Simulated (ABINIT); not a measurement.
# LiBr (Fm-3m): a self-consistent loop beyond G0W0, cycle by cycle, part 2 of 3

How far does self-consistency move the gap of LiBr (Fm-3m)?

ABINIT 10.8.3; PBE and many-body steps on it, plane waves. Known limits of the many-body steps: not at the basis limit; no spin-orbit coupling; coarse k mesh.

So far. Step 5 (evGW0, cycle 1): Against G0W0 in ABINIT (4×4×4 mesh, 55 bands, screening to 130.6 eV, Godby-Needs plasmon pole), the gap moves by +0.435 eV. This first cycle still uses the starting levels; it takes the full correction, at all points of the mesh, and its linearised value is 6.934 eV. Step 6 (evGW0, cycle 2): Against the cycle before, the gap moves by −0.134 eV.

## 7. evGW0, cycle 3

Level of this step: evGW0 on PBE, plane waves, norm-conserving pseudopotentials (ABINIT).

run.abi

```
acell 3*1.0 Angstrom
rprim 
  0.000000000000 2.750650000000 2.750650000000
  2.750650000000 0.000000000000 2.750650000000
  2.750650000000 2.750650000000 0.000000000000
ntypat 2
znucl 3 35
natom 2
typat 1 2
xred 
  0.000000000000 0.000000000000 0.000000000000
  0.500000000000 0.500000000000 0.500000000000
pp_dirpath "pseudos"
pseudos "Li.upf, Br.upf"
ecut 33
ngkpt 4 4 4
nshiftk 1
shiftk 0 0 0
kptopt 1
chksymbreak 0
istwfk *1
occopt 1
irdwfk 1
optdriver 4
nband 55
gwcalctyp 10
ecutsigx 33
symsigma 1
nkptgw 8
kptgw 
  0.0000000000 0.0000000000 0.0000000000
  0.2500000000 0.0000000000 0.0000000000
  0.5000000000 0.0000000000 0.0000000000
  0.2500000000 0.2500000000 0.0000000000
  0.5000000000 0.2500000000 0.0000000000
  -0.2500000000 0.2500000000 0.0000000000
  0.5000000000 0.5000000000 0.0000000000
  -0.2500000000 0.5000000000 0.2500000000
bdgw 
  1 15
  1 15
  1 15
  1 15
  1 15
  1 15
  1 15
  1 15
ecuteps 4.8
irdscr 1
ppmodel 1
irdqps 1
indata_prefix "in"
outdata_prefix "out"
tmpdata_prefix "tmp"
```

Command:

```bash
$ OMP_NUM_THREADS=1 mpirun -n 4 abinit run.abi > log
```

The log of the run:

```text
.Version 10.8.3 of ABINIT. v10.8.2 released Aug 2026.

 Symmetries : space group Fm -3 m (#225); Bravais cF (face-center cubic)
[... echo of the input left out ...]
== DATASET  1 ==================================================================
-   mpi_nproc: 4, omp_nthreads: 1 (-1 if OMP is not activated)

--- !DatasetInfo
iteration_state: {dtset: 1, }
dimensions: {natom: 2, nkpt: 8, mband: 55, nsppol: 1, nspinor: 1, nspden: 1, mpw: 2637, }
cutoff_energies: {ecut:  33.0, pawecutdg:  -1.0, }
[...]
.  kptgw no:  3; Maximum DeltaE = (   0.192  -0.025) for band index:  2
[...]
.  kptgw no:  7; Maximum DeltaE = (   0.158  -0.014) for band index:  2
.  kptgw no:  8; Maximum DeltaE = (   0.224  -0.000) for band index:  2

== END DATASET(S) ==============================================================
================================================================================

 -outvars: echo values of variables after computation  --------
           etotal      0.0000000000E+00
            nband          55
             nkpt           8
          spgroup         225
 [... the other variables as echoed above ...]

 Calculation completed.
```

Elapsed: 82 s, on 4 MPI ranks of AMD EPYC 7571, shared host; peak memory 1.1 GiB.

Numbers from this step:

```
quasiparticle gap on the mesh                         : 7.247 eV
gap of the density functional on the mesh             : 4.938 eV
k of the valence top                                  : 0, 0, 0
k of the conduction bottom                            : 0, 0, 0
least direct quasiparticle gap on the computed points : 7.247 eV
```

Against the cycle before, the gap moves by +0.012 eV.

## 8. evGW0, cycle 4

run.abi is that of step 7.

The log of the run:

```text
.Version 10.8.3 of ABINIT. v10.8.2 released Aug 2026.

 Symmetries : space group Fm -3 m (#225); Bravais cF (face-center cubic)
[... echo of the input left out ...]
== DATASET  1 ==================================================================
-   mpi_nproc: 4, omp_nthreads: 1 (-1 if OMP is not activated)

--- !DatasetInfo
iteration_state: {dtset: 1, }
dimensions: {natom: 2, nkpt: 8, mband: 55, nsppol: 1, nspinor: 1, nspden: 1, mpw: 2637, }
cutoff_energies: {ecut:  33.0, pawecutdg:  -1.0, }
[...]
.  kptgw no:  3; Maximum DeltaE = (  -0.075   0.030) for band index:  2
[...]
.  kptgw no:  7; Maximum DeltaE = (  -0.040   0.112) for band index:  2
.  kptgw no:  8; Maximum DeltaE = (  -0.066   0.013) for band index:  2

== END DATASET(S) ==============================================================
================================================================================

 -outvars: echo values of variables after computation  --------
           etotal      0.0000000000E+00
            nband          55
             nkpt           8
          spgroup         225
 [... the other variables as echoed above ...]

 Calculation completed.
```

It took 79 s on 4 MPI ranks; peak memory 1.1 GiB; 5.2 min of CPU time.

Numbers from this step:

```yaml
quasiparticle_gap_on_the_mesh: 7.244 eV
gap_of_the_density_functional_on_the_mesh: 4.938 eV
k_of_the_valence_top: 0, 0, 0
k_of_the_conduction_bottom: 0, 0, 0
least_direct_quasiparticle_gap_on_the_computed_points: 7.244 eV
```

Against the cycle before, the gap moves by −0.003 eV.

## 9. Screening, 4×4×4 mesh, 55 bands, screening to 130.6 eV

This step: RPA screening on PBE, plane waves, norm-conserving pseudopotentials.

run.abi

```
acell 3*1.0 Angstrom
rprim 
  0.000000000000 2.750650000000 2.750650000000
  2.750650000000 0.000000000000 2.750650000000
  2.750650000000 2.750650000000 0.000000000000
ntypat 2
znucl 3 35
natom 2
typat 1 2
xred 
  0.000000000000 0.000000000000 0.000000000000
  0.500000000000 0.500000000000 0.500000000000
pp_dirpath "pseudos"
pseudos "Li.upf, Br.upf"
ecut 33
ngkpt 4 4 4
nshiftk 1
shiftk 0 0 0
kptopt 1
chksymbreak 0
istwfk *1
occopt 1
irdwfk 1
optdriver 3
nband 55
ecuteps 4.8
inclvkb 2
awtr 1
symchi 1
gwcalctyp 10
mbpt_sciss 2.492 eV
nqptdm 1
qptdm 
  0 0 0
indata_prefix "in"
outdata_prefix "out"
tmpdata_prefix "tmp"
```

The log of the run:

```text
.Version 10.8.3 of ABINIT. v10.8.2 released Aug 2026.

 Symmetries : space group Fm -3 m (#225); Bravais cF (face-center cubic)
[... echo of the input left out ...]
== DATASET  1 ==================================================================
-   mpi_nproc: 4, omp_nthreads: 1 (-1 if OMP is not activated)

--- !DatasetInfo
iteration_state: {dtset: 1, }
dimensions: {natom: 2, nkpt: 8, mband: 55, nsppol: 1, nspinor: 1, nspden: 1, mpw: 2637, }
cutoff_energies: {ecut:  33.0, pawecutdg:  -1.0, }
electrons: {nelect:   1.00000000E+01, charge:   0.00000000E+00, occopt:   1.00000000E+00, tsmear:   1.00000000E-02, }

 SCREENING: Calculation of the susceptibility and dielectric matrices

 Based on a program developped by R.W. Godby, V. Olevano, G. Onida, and L. Reining.
 Incorporated in ABINIT by V. Olevano, G.-M. Rignanese, and M. Torrent.
.Using double precision arithmetic ; gwpc =  8

[... cell and pseudopotentials left out ...]
--------------------------------------------------------------------------------

 ==== K-mesh for the wavefunctions ====
 Number of points in the irreducible wedge :     8
[... list of points left out ...]
 Together with 48 symmetry operations and time-reversal symmetry
 yields    64 points in the full Brillouin Zone.

 ==== Q-mesh for the screening function ====
 Number of points in the irreducible wedge :     8
[... list of points left out ...]
 Together with 48 symmetry operations and time-reversal symmetry
 yields    64 points in the full Brillouin Zone.

 setmesh: FFT mesh size selected  =    25x   25x   25
          total number of points  =        15625

 vcoul_init : cutoff-mode = AUXILIARY_FUNCTION
 q-points for optical limit:   1
     1)      0.000010    0.000020    0.000030

 Dielectric matrix will be calculated only for some
 selected q points provided by the user through the input variables
 nqptdm and qptdm

- screening: taking advantage of time-reversal symmetry
- Maximum band index for partially occupied states nbvw = 5
- Remaining bands to be divided among processors   nbcw = 50
- Number of bands treated by each node ~12

 rdqps: reading QP wavefunctions of the previous step
        looking for file in_QPS
 file not found, 1st iteration initialized with KS eigenelements

 screening : performing a first self-consistency
 update of the energies in W by a scissor operator
 applying a scissor operator of [eV] :   2.492

 Number of electrons calculated from density =   10.0000; Expected =   10.0000
 average of density, n =  0.035601
 r_s =    1.8857
 omega_plasma =   18.2008 [eV]

 calculating chi0 at frequencies [eV] :
  1    0.000000E+00    0.000000E+00
  2    0.000000E+00    1.820075E+01

--------------------------------------------------------------------------------
  q-point number  1        q = ( 0.000000, 0.000000, 0.000000) [r.l.u.]
--------------------------------------------------------------------------------
[... chi0 elements left out ...]
 For q-point:  0.000010 0.000020 0.000030
  dielectric constant =   2.8387
  dielectric constant without local fields =   3.2645

  Average fulfillment of the sum rule on Im[epsilon] for q-point    1 :     81.13  [%]
[... wings left out ...]
== END DATASET(S) ==============================================================
================================================================================

 -outvars: echo values of variables after computation  --------
           etotal      0.0000000000E+00
            nband          55
             nkpt           8
          spgroup         225
 [... the other variables as echoed above ...]

 Calculation completed.
```

Elapsed: 5.7 s, on 4 MPI ranks; peak memory 0.21 GiB.

Numbers from this step:

```
ε∞ with local fields, on this mesh, along the program's q direction : 2.839
the same without local fields                                       : 3.264
plasma frequency                                                    : 18.20 eV
plane waves in the screening matrix                                 : 137
```

This screening uses the functional's bands under a rigid shift, the mean opening of the cycle before.

## 10. Screening, 4×4×4 mesh, 55 bands, screening to 130.6 eV

This step: RPA screening on PBE from quasiparticle energies, plane waves, norm-conserving pseudopotentials.

Changes to run.abi since step 9:

```diff
@@ -29,7 +29,13 @@
 symchi 1
+irdqps 1
 gwcalctyp 10
-mbpt_sciss 2.492 eV
-nqptdm 1
+nqptdm 7
 qptdm 
-  0 0 0
+  0.2500000000 0.0000000000 0.0000000000
+  0.5000000000 0.0000000000 0.0000000000
+  0.2500000000 0.2500000000 0.0000000000
+  0.5000000000 0.2500000000 0.0000000000
+  -0.2500000000 0.2500000000 0.0000000000
+  0.5000000000 0.5000000000 0.0000000000
+  -0.2500000000 0.5000000000 0.2500000000
 indata_prefix "in"
```

mrgscr.stdin

```
2
merged
q0_SCR
out_SCR
1
```

Command:

```bash
$ OMP_NUM_THREADS=1 mpirun -n 4 abinit run.abi > log; mrgscr < mrgscr.stdin
```

The log of the run:

```text
.Version 10.8.3 of ABINIT. v10.8.2 released Aug 2026.

 Symmetries : space group Fm -3 m (#225); Bravais cF (face-center cubic)
[... echo of the input left out ...]
== DATASET  1 ==================================================================
-   mpi_nproc: 4, omp_nthreads: 1 (-1 if OMP is not activated)

--- !DatasetInfo
iteration_state: {dtset: 1, }
dimensions: {natom: 2, nkpt: 8, mband: 55, nsppol: 1, nspinor: 1, nspden: 1, mpw: 2637, }
cutoff_energies: {ecut:  33.0, pawecutdg:  -1.0, }
[...]
q-point number  1        q = ( 0.250000, 0.000000, 0.000000) [r.l.u.]
--------------------------------------------------------------------------------
[... chi0 elements left out ...]
  Average fulfillment of the sum rule on Im[epsilon] for q-point    2 :    103.09  [%]

--------------------------------------------------------------------------------
  q-point number  2        q = ( 0.500000, 0.000000, 0.000000) [r.l.u.]
--------------------------------------------------------------------------------
[... chi0 elements left out ...]
  Average fulfillment of the sum rule on Im[epsilon] for q-point    3 :     93.64  [%]

 [... 5 further q-points ...]
```

It took 9.3 s on 4 MPI ranks; peak memory 0.47 GiB.

This step gave:

| Quantity | Value |
| --- | --- |
| plasma frequency | 18.20 eV |
| plane waves in the screening matrix | 137 |

This screening reads the quasiparticle levels of the cycle before.

## 11. evGW, cycle 1

This step: evGW on PBE, plane waves, norm-conserving pseudopotentials.

Changes to run.abi since step 10:

```diff
@@ -23,12 +23,10 @@
 irdwfk 1
-optdriver 3
+optdriver 4
 nband 55
-ecuteps 4.8
-inclvkb 2
-awtr 1
-symchi 1
-irdqps 1
 gwcalctyp 10
-nqptdm 7
-qptdm 
+ecutsigx 33
+symsigma 1
+nkptgw 8
+kptgw 
+  0.0000000000 0.0000000000 0.0000000000
   0.2500000000 0.0000000000 0.0000000000
@@ -40,2 +38,15 @@
   -0.2500000000 0.5000000000 0.2500000000
+bdgw 
+  1 15
+  1 15
+  1 15
+  1 15
+  1 15
+  1 15
+  1 15
+  1 15
+ecuteps 4.8
+irdscr 1
+ppmodel 1
+irdqps 1
 indata_prefix "in"
```

Command:

```bash
$ OMP_NUM_THREADS=1 mpirun -n 4 abinit run.abi > log
```

The log of the run:

```text
.Version 10.8.3 of ABINIT. v10.8.2 released Aug 2026.

 Symmetries : space group Fm -3 m (#225); Bravais cF (face-center cubic)
[... echo of the input left out ...]
== DATASET  1 ==================================================================
-   mpi_nproc: 4, omp_nthreads: 1 (-1 if OMP is not activated)

--- !DatasetInfo
iteration_state: {dtset: 1, }
dimensions: {natom: 2, nkpt: 8, mband: 55, nsppol: 1, nspinor: 1, nspden: 1, mpw: 2637, }
cutoff_energies: {ecut:  33.0, pawecutdg:  -1.0, }
[...]
.  kptgw no:  3; Maximum DeltaE = (  -0.791  -0.004) for band index:  2
[...]
.  kptgw no:  7; Maximum DeltaE = (  -0.739   0.010) for band index:  2
.  kptgw no:  8; Maximum DeltaE = (  -0.761   0.013) for band index:  2

== END DATASET(S) ==============================================================
================================================================================

 -outvars: echo values of variables after computation  --------
           etotal      0.0000000000E+00
            nband          55
             nkpt           8
          spgroup         225
 [... the other variables as echoed above ...]

 Calculation completed.
```

It took 80 s on 4 MPI ranks; peak memory 1.1 GiB.

This step gave:

```yaml
quasiparticle_gap_on_the_mesh: 7.707 eV
gap_of_the_density_functional_on_the_mesh: 4.938 eV
k_of_the_valence_top: 0, 0, 0
k_of_the_conduction_bottom: 0, 0, 0
least_direct_quasiparticle_gap_on_the_computed_points: 7.707 eV
```

Against G0W0 in ABINIT (4×4×4 mesh, 55 bands, screening to 130.6 eV, Godby-Needs plasmon pole), the gap moves by +0.773 eV.

## 12. Screening, 4×4×4 mesh, 55 bands, screening to 130.6 eV

This step: RPA screening on PBE, plane waves, norm-conserving pseudopotentials.

run.abi

```
acell 3*1.0 Angstrom
rprim 
  0.000000000000 2.750650000000 2.750650000000
  2.750650000000 0.000000000000 2.750650000000
  2.750650000000 2.750650000000 0.000000000000
ntypat 2
znucl 3 35
natom 2
typat 1 2
xred 
  0.000000000000 0.000000000000 0.000000000000
  0.500000000000 0.500000000000 0.500000000000
pp_dirpath "pseudos"
pseudos "Li.upf, Br.upf"
ecut 33
ngkpt 4 4 4
nshiftk 1
shiftk 0 0 0
kptopt 1
chksymbreak 0
istwfk *1
occopt 1
irdwfk 1
optdriver 3
nband 55
ecuteps 4.8
inclvkb 2
awtr 1
symchi 1
gwcalctyp 10
mbpt_sciss 2.984 eV
nqptdm 1
qptdm 
  0 0 0
indata_prefix "in"
outdata_prefix "out"
tmpdata_prefix "tmp"
```

The log of the run:

```text
.Version 10.8.3 of ABINIT. v10.8.2 released Aug 2026.

 Symmetries : space group Fm -3 m (#225); Bravais cF (face-center cubic)
[... echo of the input left out ...]
== DATASET  1 ==================================================================
-   mpi_nproc: 4, omp_nthreads: 1 (-1 if OMP is not activated)

--- !DatasetInfo
iteration_state: {dtset: 1, }
dimensions: {natom: 2, nkpt: 8, mband: 55, nsppol: 1, nspinor: 1, nspden: 1, mpw: 2637, }
cutoff_energies: {ecut:  33.0, pawecutdg:  -1.0, }
[...]
[... chi0 elements left out ...]
 For q-point:  0.000010 0.000020 0.000030
  dielectric constant =   2.7664
  dielectric constant without local fields =   3.1668

  Average fulfillment of the sum rule on Im[epsilon] for q-point    1 :     82.35  [%]
[... wings left out ...]
== END DATASET(S) ==============================================================
================================================================================

 -outvars: echo values of variables after computation  --------
           etotal      0.0000000000E+00
            nband          55
             nkpt           8
          spgroup         225
 [... the other variables as echoed above ...]

 Calculation completed.
```

Run time: 6.4 s. Hardware: 4 MPI ranks; peak memory 0.49 GiB; 24 s of CPU time.

Numbers from this step:

| Item | Value |
| --- | --- |
| ε∞ with local fields, on this mesh, along the program's q direction | 2.766 |
| the same without local fields | 3.167 |
| plasma frequency | 18.20 eV |
| plane waves in the screening matrix | 137 |

This screening uses the functional's bands under a rigid shift, the mean opening of the cycle before.

## 13. Screening, 4×4×4 mesh, 55 bands, screening to 130.6 eV

This step: RPA screening on PBE from quasiparticle energies, plane waves, norm-conserving pseudopotentials.

Changes to run.abi since step 12:

```diff
@@ -29,7 +29,13 @@
 symchi 1
+irdqps 1
 gwcalctyp 10
-mbpt_sciss 2.984 eV
-nqptdm 1
+nqptdm 7
 qptdm 
-  0 0 0
+  0.2500000000 0.0000000000 0.0000000000
+  0.5000000000 0.0000000000 0.0000000000
+  0.2500000000 0.2500000000 0.0000000000
+  0.5000000000 0.2500000000 0.0000000000
+  -0.2500000000 0.2500000000 0.0000000000
+  0.5000000000 0.5000000000 0.0000000000
+  -0.2500000000 0.5000000000 0.2500000000
 indata_prefix "in"
```

mrgscr.stdin is that of step 10.

Command:

```bash
$ OMP_NUM_THREADS=1 mpirun -n 4 abinit run.abi > log; mrgscr < mrgscr.stdin
```

The log of the run:

```text
.Version 10.8.3 of ABINIT. v10.8.2 released Aug 2026.

 Symmetries : space group Fm -3 m (#225); Bravais cF (face-center cubic)
[... echo of the input left out ...]
== DATASET  1 ==================================================================
-   mpi_nproc: 4, omp_nthreads: 1 (-1 if OMP is not activated)

--- !DatasetInfo
iteration_state: {dtset: 1, }
dimensions: {natom: 2, nkpt: 8, mband: 55, nsppol: 1, nspinor: 1, nspden: 1, mpw: 2637, }
cutoff_energies: {ecut:  33.0, pawecutdg:  -1.0, }
[...]
q-point number  1        q = ( 0.250000, 0.000000, 0.000000) [r.l.u.]
--------------------------------------------------------------------------------
[... chi0 elements left out ...]
  Average fulfillment of the sum rule on Im[epsilon] for q-point    2 :    106.19  [%]

--------------------------------------------------------------------------------
  q-point number  2        q = ( 0.500000, 0.000000, 0.000000) [r.l.u.]
--------------------------------------------------------------------------------
[... chi0 elements left out ...]
  Average fulfillment of the sum rule on Im[epsilon] for q-point    3 :     95.96  [%]

 [... 5 further q-points ...]
```

Run time: 13 s. Hardware: 4 MPI ranks; peak memory 0.47 GiB; 53 s of CPU time.

This step gave:

- plasma frequency: 18.20 eV
- plane waves in the screening matrix: 137

This screening reads the quasiparticle levels of the cycle before.

## 14. evGW, cycle 2

This step: evGW on PBE, plane waves, norm-conserving pseudopotentials.

Changes to run.abi since step 13:

```diff
@@ -23,12 +23,10 @@
 irdwfk 1
-optdriver 3
+optdriver 4
 nband 55
-ecuteps 4.8
-inclvkb 2
-awtr 1
-symchi 1
-irdqps 1
 gwcalctyp 10
-nqptdm 7
-qptdm 
+ecutsigx 33
+symsigma 1
+nkptgw 8
+kptgw 
+  0.0000000000 0.0000000000 0.0000000000
   0.2500000000 0.0000000000 0.0000000000
@@ -40,2 +38,15 @@
   -0.2500000000 0.5000000000 0.2500000000
+bdgw 
+  1 15
+  1 15
+  1 15
+  1 15
+  1 15
+  1 15
+  1 15
+  1 15
+ecuteps 4.8
+irdscr 1
+ppmodel 1
+irdqps 1
 indata_prefix "in"
```

Command:

```bash
$ OMP_NUM_THREADS=1 mpirun -n 4 abinit run.abi > log
```

The log of the run:

```text
.Version 10.8.3 of ABINIT. v10.8.2 released Aug 2026.

 Symmetries : space group Fm -3 m (#225); Bravais cF (face-center cubic)
[... echo of the input left out ...]
== DATASET  1 ==================================================================
-   mpi_nproc: 4, omp_nthreads: 1 (-1 if OMP is not activated)

--- !DatasetInfo
iteration_state: {dtset: 1, }
dimensions: {natom: 2, nkpt: 8, mband: 55, nsppol: 1, nspinor: 1, nspden: 1, mpw: 2637, }
cutoff_energies: {ecut:  33.0, pawecutdg:  -1.0, }
[...]
.  kptgw no:  3; Maximum DeltaE = (   0.060  -0.065) for band index:  2
[...]
.  kptgw no:  7; Maximum DeltaE = (  -0.061   0.006) for band index:  1
.  kptgw no:  8; Maximum DeltaE = (  -0.064   0.002) for band index:  1

== END DATASET(S) ==============================================================
================================================================================

 -outvars: echo values of variables after computation  --------
           etotal      0.0000000000E+00
            nband          55
             nkpt           8
          spgroup         225
 [... the other variables as echoed above ...]

 Calculation completed.
```

The job ended after 70 s (4 MPI ranks; peak memory 1.1 GiB).

Numbers from this step:

- quasiparticle gap on the mesh: 7.780 eV
- gap of the density functional on the mesh: 4.938 eV
- k of the valence top: 0, 0, 0
- k of the conduction bottom: 0, 0, 0
- least direct quasiparticle gap on the computed points: 7.780 eV

Against the cycle before, the gap moves by +0.073 eV.

(Part 2 of 3 ends here.)

[Paths, hosts, dates, memory and timing lines, banners, echoed tables and standing remarks are left out of the program output.]

[Logs are printed without paths, hosts, clocks, repeated set-up lines and the standing remarks that a program may print on its own settings, such as how far it seeks lower states.]

[Runs of the session that timed out or met a known fault of the program may be left out.]

[Hosts, paths, dates, database ids (printed as entryN), source tags and the programs' standing remarks are cut or masked in the printed files.]

[G0W0 gaps are taken among the corrected bands and points alone; a level outside them can change the order at an edge.]

[Where the unnamed code stands beside ABINIT at settings called matched, ABINIT's density can come from a denser mesh and the files from another edition; pairs whose starting gaps differed by over 0.03 eV were left out, so agreement reads better than it is.]
